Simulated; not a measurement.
**Charge state +1 of Fe_C in C (Fd-3m)**

Aim: the structure, spin and electronic states of Fe_C in C (Fd-3m) with charge +1. The model is a cell of 128 host atoms with 1 C taken out and 1 Fe put in.

Program: an electronic-structure code. Level of theory: plane-wave PAW DFT, PBEsol; relaxation and single points of a defect supercell at fixed charge in a uniform background. Results are calculated unless marked as measured.

## 1. Starting point

The cell holds 128 atoms: 127 C and 1 Fe. Cell: a = 10.052 Å, b = 10.052 Å, c = 10.052 Å, α = 60.0°, β = 60.0°, γ = 60.0°. It derives from C (space group Fd-3m). Nearest the centre at fractional (0.500, 0.500, 0.500): Fe85 at 0.00 Å, C86 at 1.54 Å, C54 at 1.54 Å, C78 at 1.54 Å, C84 at 1.54 Å, C53 at 2.51 Å, C55 at 2.51 Å, C83 at 2.51 Å. The cell carries charge +1.

Known beforehand: the electronic dielectric constant, 5.87, and the static one, 5.87, from a response run on this crystal (DFPT, PBEsol) at that run's own cell.

The cell's shortest repeat is 10.1 Å.

The run is spin-polarised, with the moment locked to 1 μB.

## 2. Relaxing the atoms, PBEsol

Each atom starts 0.05 Å or so off its site in a random direction: a symmetric start keeps its symmetry, and would miss off-centre moves and Jahn–Teller distortions. Forces are taken at one point at (¼, ¼, ¼). The cell holds 1 electron fewer than the neutral one, with a uniform background that keeps it neutral on the whole. The electron count is odd, so at least one spin is unpaired; this run locks the moment at 1 μB.

File qp1_M1.relax/input.yaml:

```yaml
crystal:
  lattice:
    - [0.0, 1.77688093, 1.77688093]
    - [1.77688093, 0.0, 1.77688093]
    - [1.77688093, 1.77688093, 0.0]
  atoms:
    - { symbol: C, position: [0.0, 0.0, 0.0] }
    - { symbol: C, position: [0.25, 0.25, 0.25] }
  supercell: [4, 4, 4]
  defects: [{ substitution: { at: 84, symbol: Fe } }]
total_charge: 1
basis:
  ecutwfc: 420
  xc_grid: 2
hamiltonian:
  xc: pbesol
  pseudopotentials: { kind: paw, paw: { folder: soft_1 }, xc_functional: pbe }
kpoints:
  mp_grid: { grid: [1, 1, 1], shift: [0.25, 0.25, 0.25] }
magnetization:
  spin_polarized: true
  initial_magnetization: 1
  spin_locking: { lock_magnetization: hard }
scf:
  occupations: { method: fixed }
  max_iter: 80
output:
  forces: true
  charged_corrections: { epsilon: 5.87, static_epsilon: 5.87 }
relax:
  f_tol: 0.02
  max_steps: 80
  random_displacement: { amplitude: 0.05, seed: 3874 }
checkpoint:
  write: "../qp1_M1.relax.run"
  compress: false
  write_wavefunctions: true
  write_every: 100000
```

On the command line:

```sh
dft run input.yaml --threads 4 --pin off --max-ram 7536MiB --backend cpu --events-out ev --progress --plain --runs-dir out
```

Numbers of over 12 decimals in the logs are rounded to 6 here.

The program printed:

```text
[... repeated set-up lines and file paths are left out, and long positions are rounded to six places ...]
Engine: dft, x86_64-unknown-linux-gnu
Pseudopotentials: kind: paw
Pseudopotential: C, paw, valence charge 4, recommended cutoff 420 eV (normal), soft_1/C.paw
Pseudopotential: Fe, paw, valence charge 16, recommended cutoff 420 eV (normal), soft_1/Fe.paw
Functional definition: PBEsol
  exchange = pbesol_x
  correlation = pbesol_c
Crystal: 128 atoms, lattice volume = 718.100 Å³
Basis set: ecut = 420 eV, 14163 PW (Γ), exchange–correlation on 144×144×144 points (8 copies of the dense FFT grid, shifted against one another)
Bands: 390, of which v1, the nominal top of the filled ones, is band 262 counted from 1 (261 counted from 0)
Symmetry: 1 space group operations
k-points: 1
Non-local potential: C, projectors of the file, l = 0: 2, l = 1: 2, l = 2: 1
Non-local potential: Fe, projectors of the file, l = 0: 3, l = 1: 2, l = 2: 3, l = 3: 1
PAW form: soft (Blöchl's): semilocal exchange-correlation on the pseudo side does not see the compensation charge
PAW frozen core: C, regenerated for the run's functional, and the local potential with it (the file was generated under x = pbe(κ = 0.804, μ = 0.219515), c = pbe(β = 0.066725))
PAW frozen core: Fe, regenerated for the run's functional, and the local potential with it (the file was generated under x = pbe(κ = 0.804, μ = 0.219515), c = pbe(β = 0.066725))
PAW one-centre angular grid: C, 110 points (default); XC on 64 Gauss nodes
PAW one-centre angular grid: Fe, 590 points (default); XC on 64 Gauss nodes
Initial density: superposition of atomic densities (chi_scale 0.1, normalization cell, long waves kept (reshape's long-wave potential 0.36 eV rms))
Starting moments: Σ|m| = 1 μB on 128 of 128 sites
Initial wavefunctions: pseudopotential atomic-orbital guess
Functional: x = pbesol(κ = 0.804, μ = 0.123457), c = pbesol(β = 0.046)
SCF iter   1: F=—  HF=-35824.227412 eV  |F-HF|=—  |Δ(HF+E_count)|=         —  Δρ=8.85e-2 (↑8.85e-2 ↓8.67e-2)  dr2=2.64e2  dr2_m=2.42e-2  M=1.000 μB ∫|m|=1.001 μB  β_m=0.30  ethr=3.10e-3  ⟨swp⟩=5.0  Hψ=2624  notcnv=0  defer=252
preconditioner: auto → Resta (q_TF=auto, 2.588 Å⁻¹)  ε∞=4.4  [insulator: Δε(μ)=0.233 eV  Ē_g=17.090 eV  n_scr=180 (ndim 8)  ℏωp=31.4 eV  f_vac=0.000  ε∞_Penn≈4.4]
spin=Collinear: Resta preconditioning applied to the charge; magnetization (m = ρ↑ − ρ↓) channel mixes plain (no charge-response kernel on spin).
SCF iter   2: F=—  HF=-35793.280578 eV  |F-HF|=—  |Δ(HF+E_count)|=    3.09e1  Δρ=6.70e-2 (↑5.84e-2 ↓6.70e-2)  dr2=7.80e1  dr2_m=5.94e-1  M=1.000 μB ∫|m|=1.027 μB  β_m=0.32  ethr=3.10e-3  ⟨swp⟩=4.0  Hψ=1346  notcnv=0  defer=250
SCF iter   3: F=—  HF=-35781.201119 eV  |F-HF|=—  |Δ(HF+E_count)|=    1.21e1  Δρ=4.30e-2 (↑4.11e-2 ↓4.30e-2)  dr2=4.62e1  dr2_m=5.96e-2  M=1.000 μB ∫|m|=1.016 μB  β_m=0.30  ethr=3.10e-3  ⟨swp⟩=3.0  Hψ=1330  notcnv=0  defer=252
SCF iter   4: F=—  HF=-35768.832721 eV  |F-HF|=—  |Δ(HF+E_count)|=    1.24e1  Δρ=1.28e-2 (↑1.28e-2 ↓1.26e-2)  dr2=3.54e0  dr2_m=2.04e-2  M=1.000 μB ∫|m|=1.044 μB  β_m=0.38  ethr=3.10e-3  ⟨swp⟩=2.5  Hψ=1322  notcnv=0  defer=253
SCF iter   5: F=—  HF=-35767.863780 eV  |F-HF|=—  |Δ(HF+E_count)|=   9.69e-1  Δρ=1.89e-2 (↑4.26e-3 ↓1.89e-2)  dr2=4.09e0  dr2_m=4.56e-1  M=1.000 μB ∫|m|=1.080 μB  β_m=0.46  ethr=6.77e-4  ⟨swp⟩=2.0  Hψ=1104  notcnv=0  defer=248
SCF iter   6: F=—  HF=-35767.807702 eV  |F-HF|=—  |Δ(HF+E_count)|=   5.61e-2  Δρ=3.92e-3 (↑2.63e-3 ↓3.92e-3)  dr2=1.07e-1  dr2_m=1.39e-2  M=1.000 μB ∫|m|=1.065 μB  β_m=0.49  ethr=6.77e-4  ⟨swp⟩=3.0  Hψ=551  notcnv=0  defer=251
SCF iter   7: F=—  HF=-35767.865404 eV  |F-HF|=—  |Δ(HF+E_count)|=   5.77e-2  Δρ=3.29e-3 (↑1.45e-3 ↓3.29e-3)  dr2=1.05e-1  dr2_m=2.20e-2  M=1.000 μB ∫|m|=1.070 μB  β_m=0.55  ethr=2.05e-5  ⟨swp⟩=2.0  Hψ=1323  notcnv=0  defer=253
SCF iter   8: F=—  HF=-35767.888139 eV  |F-HF|=—  |Δ(HF+E_count)|=   2.27e-2  Δρ=4.15e-3 (↑2.55e-4 ↓4.15e-3)  dr2=2.01e-1  dr2_m=2.84e-2  M=1.000 μB ∫|m|=1.075 μB  β_m=0.78  ethr=2.00e-5  ⟨swp⟩=2.5  Hψ=547  notcnv=0  defer=253
SCF iter   9: F=—  HF=-35767.882806 eV  |F-HF|=—  |Δ(HF+E_count)|=   5.33e-3  Δρ=2.51e-3 (↑9.16e-5 ↓2.51e-3)  dr2=3.45e-2  dr2_m=1.05e-2  M=1.000 μB ∫|m|=1.069 μB  β_m=0.77  ethr=2.00e-5  ⟨swp⟩=3.0  Hψ=587  notcnv=0  defer=253
SCF iter  10: F=—  HF=-35767.882801 eV  |F-HF|=—  |Δ(HF+E_count)|=   5.36e-6  Δρ=2.48e-3 (↑1.02e-4 ↓2.48e-3)  dr2=5.67e-2  dr2_m=9.58e-3  M=1.000 μB ∫|m|=1.069 μB  β_m=0.68  ethr=6.60e-6  ⟨swp⟩=2.0  Hψ=629  notcnv=0  defer=253
SCF iter  11: F=—  HF=-35767.880684 eV  |F-HF|=—  |Δ(HF+E_count)|=   2.12e-3  Δρ=1.53e-3 (↑3.43e-5 ↓1.53e-3)  dr2=6.55e-3  dr2_m=3.94e-3  M=1.000 μB ∫|m|=1.066 μB  β_m=0.84  ethr=6.60e-6  ⟨swp⟩=3.0  Hψ=592  notcnv=0  defer=253
SCF iter  12: F=—  HF=-35767.879397 eV  |F-HF|=—  |Δ(HF+E_count)|=   1.29e-3  Δρ=9.37e-4 (↑2.66e-5 ↓9.37e-4)  dr2=4.06e-3  dr2_m=1.46e-3  M=1.000 μB ∫|m|=1.066 μB  β_m=0.88  ethr=1.25e-6  ⟨swp⟩=1.5  Hψ=1044  notcnv=0  defer=252
SCF iter  13: F=—  HF=-35767.879080 eV  |F-HF|=—  |Δ(HF+E_count)|=   3.17e-4  Δρ=3.35e-4 (↑1.05e-5 ↓3.35e-4)  dr2=2.74e-4  dr2_m=1.88e-4  M=1.000 μB ∫|m|=1.066 μB  β_m=0.84  ethr=7.76e-7  ⟨swp⟩=2.5  Hψ=1064  notcnv=0  defer=252
SCF iter  14: F=—  HF=-35767.879042 eV  |F-HF|=—  |Δ(HF+E_count)|=   3.75e-5  Δρ=4.09e-5 (↑1.58e-5 ↓4.09e-5)  dr2=1.81e-5  dr2_m=1.80e-6  M=1.000 μB ∫|m|=1.066 μB  β_m=0.83  ethr=5.24e-8  ⟨swp⟩=2.0  Hψ=1186  notcnv=0  defer=253
SCF iter  15: F=—  HF=-35767.879042 eV  |F-HF|=—  |Δ(HF+E_count)|=   5.09e-7  Δρ=3.08e-5 (↑6.43e-6 ↓3.08e-5)  dr2=1.02e-5  dr2_m=1.13e-6  M=1.000 μB ∫|m|=1.066 μB  β_m=0.74  ethr=1.91e-9  ⟨swp⟩=4.0  Hψ=1837  notcnv=0
SCF iter  16: F=—  HF=-35767.879041 eV  |F-HF|=—  |Δ(HF+E_count)|=   3.05e-7  Δρ=1.44e-5 (↑2.40e-6 ↓1.44e-5)  dr2=2.18e-6  dr2_m=2.74e-7  M=1.000 μB ∫|m|=1.066 μB  β_m=0.63  ethr=1.91e-9  ⟨swp⟩=3.0  Hψ=1833  notcnv=0
SCF iter  17: F=-35767.879041 eV  HF=-35767.879041 eV  |F-HF|=8.03e-8  |Δ(HF+E_count)|=   5.76e-8  Δρ=3.59e-6 (↑7.11e-7 ↓3.59e-6)  dr2=9.63e-8  dr2_m=2.08e-8  M=1.000 μB ∫|m|=1.066 μB  ethr=4.17e-10  ⟨swp⟩=2.0  Hψ=1311  notcnv=0
SCF 1 converged in 17 iterations: F = -35767.879041 eV  dr2 = 9.63e-8
  greatest PAW one-centre occupation: 1.004 electrons in one spin orbital (limit 2), on the Fe atom at site 84 (counted from 0), in its partial waves of l = 1
relax step   1: F+E_penalty+E_count = -35767.87904134 eV  Δ(F+E_penalty+E_count) = +0.000e0 eV  max|allowed force component| = 1.034e1 eV/Å  Δτ_max = 0.0000 Å  (17 SCF iters, dr2 threshold 1.00e-5 eV, accepted)
[...]
SCF iter   8: F=—  HF=-35779.937062 eV  |F-HF|=—  |Δ(HF+E_count)|=   1.90e-7  Δρ=1.20e-4 (↑4.05e-6 ↓1.20e-4)  dr2=2.83e-5  dr2_m=2.40e-5  M=1.000 μB ∫|m|=1.239 μB  β_m=0.30  ethr=6.88e-9  ⟨swp⟩=1.0  Hψ=536  notcnv=0  defer=244
SCF iter   9: F=—  HF=-35779.937062 eV  |F-HF|=—  |Δ(HF+E_count)|=   6.89e-8  Δρ=1.34e-4 (↑1.93e-6 ↓1.34e-4)  dr2=3.48e-5  dr2_m=2.98e-5  M=1.000 μB ∫|m|=1.240 μB  β_m=0.65  ethr=5.41e-9  ⟨swp⟩=1.0  Hψ=536  notcnv=0  defer=244
SCF iter  10: F=—  HF=-35779.937062 eV  |F-HF|=—  |Δ(HF+E_count)|=   2.12e-9  Δρ=8.31e-5 (↑9.64e-7 ↓8.31e-5)  dr2=1.34e-5  dr2_m=1.14e-5  M=1.000 μB ∫|m|=1.240 μB  β_m=0.82  ethr=5.41e-9  ⟨swp⟩=1.0  Hψ=536  notcnv=0  defer=244
SCF iter  11: F=—  HF=-35779.937062 eV  |F-HF|=—  |Δ(HF+E_count)|=   5.21e-8  Δρ=2.76e-5 (↑5.78e-7 ↓2.76e-5)  dr2=1.54e-6  dr2_m=1.25e-6  M=1.000 μB ∫|m|=1.240 μB  β_m=0.91  ethr=2.56e-9  ⟨swp⟩=1.0  Hψ=536  notcnv=0  defer=244
iter 12 did not close the SCF: its close was put off for a magnetic moment that had not settled (scf_convergence_deferred on its scf_iter line)
SCF iter  12: F=-35779.937062 eV  HF=-35779.937062 eV  |F-HF|=3.51e-8  |Δ(HF+E_count)|=   7.79e-9  Δρ=4.33e-6 (↑3.41e-7 ↓4.33e-6)  dr2=5.69e-8  dr2_m=3.02e-8  M=1.000 μB ∫|m|=1.240 μB  β_m=0.80  ethr=1.91e-11  ⟨swp⟩=2.0  Hψ=1847  notcnv=0
SCF iter  13: F=—  HF=-35779.937062 eV  |F-HF|=—  |Δ(HF+E_count)|=   1.50e-8  Δρ=1.32e-5 (↑1.54e-6 ↓1.32e-5)  dr2=5.99e-7  dr2_m=2.69e-7  M=1.000 μB ∫|m|=1.240 μB  β_m=0.47  ethr=1.09e-11  ⟨swp⟩=3.0  Hψ=1062  notcnv=0  defer=244  recentre
SCF iter  14: F=—  HF=-35779.937062 eV  |F-HF|=—  |Δ(HF+E_count)|=   1.55e-8  Δρ=8.31e-6 (↑1.22e-7 ↓8.31e-6)  dr2=1.35e-7  dr2_m=1.15e-7  M=1.000 μB ∫|m|=1.240 μB  β_m=0.30  ethr=1.09e-11  ⟨swp⟩=2.5  Hψ=1060  notcnv=0  defer=244
iter 15 did not close the SCF: its close was put off for a magnetic moment that had not settled (scf_convergence_deferred on its scf_iter line)
SCF iter  15: F=-35779.937062 eV  HF=-35779.937062 eV  |F-HF|=1.34e-8  |Δ(HF+E_count)|=  6.18e-10  Δρ=4.55e-6 (↑5.31e-8 ↓4.55e-6)  dr2=3.91e-8  dr2_m=3.45e-8  M=1.000 μB ∫|m|=1.240 μB  β_m=0.24  ethr=1.09e-11  ⟨swp⟩=2.5  Hψ=1312  notcnv=0
iter 16 did not close the SCF: its close was put off for a magnetic moment that had not settled (scf_convergence_deferred on its scf_iter line)
SCF iter  16: F=-35779.937062 eV  HF=-35779.937062 eV  |F-HF|=3.86e-9  |Δ(HF+E_count)|=  8.73e-11  Δρ=2.50e-6 (↑5.13e-8 ↓2.50e-6)  dr2=1.17e-8  dr2_m=1.05e-8  M=1.000 μB ∫|m|=1.240 μB  β_m=0.21  ethr=7.49e-12  ⟨swp⟩=1.0  Hψ=1324  notcnv=0
SCF iter  17: F=-35779.937062 eV  HF=-35779.937062 eV  |F-HF|=1.24e-9  |Δ(HF+E_count)|=  1.46e-11  Δρ=1.44e-6 (↑3.73e-8 ↓1.44e-6)  dr2=3.86e-9  dr2_m=3.49e-9  M=1.000 μB ∫|m|=1.240 μB  ethr=2.24e-12  ⟨swp⟩=1.0  Hψ=1324  notcnv=0
SCF 10 converged in 17 iterations: F = -35779.937062 eV  dr2 = 3.86e-9
relax step  10: F+E_penalty+E_count = -35779.93706181 eV  Δ(F+E_penalty+E_count) = -3.418e-4 eV  max|allowed force component| = 5.346e-3 eV/Å  Δτ_max = 0.0024 Å  (17 SCF iters, accepted)
NSCF: frozen V_eff on 1 k-points
the band table was solved once a step of the walk had ended and its energy, with any forces and stress, was formed, with the checks that follow a solve (3566 applications of the Hamiltonian). They found nothing against the state; [...]
SCF converged after 17 iterations
Stability checked in part: among states of this total moment the steps that led to this state did not find it unstable. No probe was made; neither looks for a lower state of another moment (fixed_total_moment; see scf.lower_state_search)
Magnetization: 1.0000 μB (262.0000 up, 261.0000 down)
Absolute magnetization: 1.2414 μB (∫|ρ↑−ρ↓|, with the PAW one-centre terms)
Spin contamination: 0.0129 ħ² per cell (⟨S²⟩ above its minimum at these occupations)
Per-site moments (μB) at R_I (Å): [(0.000221264, 0.634182), (7.516952649011508e-5, 0.634136), (0.000332338, 0.633934), [... 125 left out ...]
Free energy (F): -35779.937062 eV
Harris-Foulkes:  -35779.937062 eV  (|F-HF|=1.24e-9)
Internal energy: -35779.937062 eV  (E = F + TS)
E sigma→0 (E₀):  -35779.937062 eV
Fermi energy:    13.492916 (↑ 13.396588, ↓ 13.492916) eV
--- Per-component energies (eV) ---
  E_band       = 2056.350950
  E_kinetic    = 11783.473385
  E_local      = -10221.839301  (includes V_loc(G=0)·N_el)
  E_nonlocal   = 3216.419612
  E_hartree    = 3107.391739
  E_xc         = -6134.256444
  E_vxc        = -7605.270218  (∫ρ·V_xc dr)
  E_paw        = -13561.183111  (= ΣΔE_a)
  E_vpaw       = -1331.217639  (= ΣTr[D̂ρ^β])
  E_aug_tail   = 0.001514  (compensation charges beyond the density's cutoff)
  E_ewald      = -23972.803420
  E_core_change = 2.858964  (= ΣΔE_core)
  E_smearing   = -0.000000  (= −TS)
  E_closure    = 0.000000  (closes the sum)
  E_deformation_potential = 22.089130  (in the stress; not in F)
  Σ components = -35779.937062   (vs F -35779.937062, Δ=0.00e0)
--- Forces (eV/Å), atoms counted from 1 ---
  atom   1  C     -0.00022210     0.00018647     0.00003871
  atom   2  C      0.00026004    -0.00004302     0.00044327
  [... 50 atoms left out ...]
  atom  53  C     -0.00061667    -0.00016035    -0.00009781
  atom  54  C     -0.00155018    -0.00121578     0.00067441
  atom  55  C     -0.00055857    -0.00004306    -0.00095005
  [... 5 atoms left out ...]
  atom  61  C      0.00170779    -0.00104465    -0.00029297
  [... 16 atoms left out ...]
  atom  78  C      0.00111982    -0.00072542     0.00146750
  atom  79  C     -0.00073013    -0.00028546    -0.00036377
  [... 4 atoms left out ...]
  atom  84  C     -0.00064567    -0.00182274    -0.00534649
  atom  85  Fe    -0.00056127     0.00160470     0.00392317
  atom  86  C     -0.00127913     0.00036252    -0.00295189
  atom  87  C     -0.00001750     0.00009665     0.00066128
  [... 41 atoms left out ...]
  max |Σ_I F_I| component: 7.71e-6 eV/Å
--- Charged-cell corrections in eV (Makov–Payne, q = +1.000 e, ε = 5.870) ---
  F (periodic)     = -35779.937062  (uncorrected; the corrections below are reported, never added to it)
  E_corr1          = +0.395605  (monopole, q²α_M/2εL)
  F Makov-Payne    = -35779.541457  (F + E_corr1; no measured alignment; for a localised charge, not one spread in a band: unchecked)
  no potential alignment in this run, which stands beside a crystal: run the host's input off dft write-host-input, and read the two finished runs by dft place-levels (neither reads a slab, a wire or a sheet, whose cell leaves a vacuum)
--- Band table (eV) ---
  k-point 0 ↑: bands = ["-73.4179", "-39.7853", "-39.7323", "-39.7296", [... 382 left out ...] "24.5712", "24.5718", "24.6971", "24.6983"]
  k-point 0 ↓: bands = ["-72.4086", "-38.7693", "-38.7685", "-38.7606", [... 382 left out ...] "24.5751", "24.5754", "24.6995", "24.7006"]
--- Relaxed structure (10 steps of the walk, 7 accepted, 0 SCFs on fresh bases) ---
  F+E_penalty+E_count = -35779.93706181 eV   max|allowed force component| = 5.346e-3 eV/Å
  atoms:
    - { symbol: C, position: [8.289354140126313e-5, 0.000251, -0.000246] }
    - { symbol: C, position: [0.062596, 0.062766, 0.062270] }
    [... 50 atoms left out ...]
    - { symbol: C, position: [0.246625, 0.500322, 0.500004] }
    - { symbol: C, position: [0.286719, 0.571745, 0.571267] }
    - { symbol: C, position: [0.246937, 0.500241, 0.753145] }
    [... 5 atoms left out ...]
    - { symbol: C, position: [0.247012, 0.753589, 0.499729] }
    [... 16 atoms left out ...]
    - { symbol: C, position: [0.571591, 0.286886, 0.571251] }
    - { symbol: C, position: [0.500065, 0.247169, 0.753098] }
    [... 4 atoms left out ...]
    - { symbol: C, position: [0.571590, 0.571763, 0.286405] }
    - { symbol: Fe, position: [0.499017, 0.499192, 0.498719] }
    - { symbol: C, position: [0.570197, 0.570371, 0.569854] }
    - { symbol: C, position: [0.500073, 0.500431, 0.752692] }
    [... 41 atoms left out ...]
```

Wall time 11 min (4 threads of Intel Xeon Platinum 8259CL at 2.50GHz (Skylake/Cascade Lake), shared host); peak memory 3.4 GiB; 38 min of CPU time.

Step by step:

```
step  energy less that of the first step (eV)  largest force component (eV/Å)
   1                                   0.0000                         10.3372
   2                                  -9.1202                          5.5737
   3                                 -12.0052                          0.5914
   4                                 -11.9597                          0.8961
   5                                 -12.0531                          0.1067
   6                                 -12.0577                          0.0316
   7                                 -12.0577                          0.0305
   8                                 -12.0577                          0.0316
   9                                 -12.0577                          0.0305
  10                                 -12.0580                          0.0053
```

Relaxation steps 4, 7, 9 were tried and not accepted.

The atoms that moved most (Å, from the sites as typed, ahead of the random displacement, the mean shift of all atoms taken out):

| atom | dx | dy | dz | length |
| --- | --- | --- | --- | --- |
| C54 | 0.128 | -0.120 | -0.120 | 0.212 |
| C78 | -0.120 | 0.128 | -0.120 | 0.212 |
| C84 | -0.120 | -0.120 | 0.128 | 0.212 |
| C86 | 0.108 | 0.108 | 0.108 | 0.187 |
| C77 | -0.024 | 0.002 | -0.023 | 0.034 |
| C53 | 0.002 | -0.023 | -0.024 | 0.034 |
| C83 | -0.023 | -0.024 | 0.002 | 0.033 |
| C55 | 0.024 | 0.002 | -0.023 | 0.033 |

The largest force component ends at 0.0053 eV/Å, within the tolerance of 0.02 eV/Å. The energy fell by 12.06 eV, counted from the randomly displaced start.

Neighbours of Fe85 at the end:

| atom | distance (Å) |
| --- | --- |
| C54 | 1.743 |
| C78 | 1.743 |
| C84 | 1.743 |
| C86 | 1.752 |
| C53 | 2.525 |
| C83 | 2.525 |
| C77 | 2.525 |
| C79 | 2.545 |
| C61 | 2.545 |
| C115 | 2.546 |
| C55 | 2.546 |
| C109 | 2.546 |
| C91 | 2.546 |
| C87 | 2.564 |
| C93 | 2.565 |
| C117 | 2.565 |

(Continued in part 2 of 2.)

[Logs are printed without paths, hosts, clocks, repeated set-up lines and the standing remarks that a program may print on its own settings, such as how far it seeks lower states.]

[Hosts, paths, dates, database ids (printed as entryN), source tags and the programs' standing remarks are cut or masked in the printed files.]

[A defect's name tells the site on which it was built; relaxed atoms can leave that site.]

[For some hosts the program warned that the k-mesh of the response run may be too coarse for force constants and the static dielectric constant; such warnings are not shown here.]
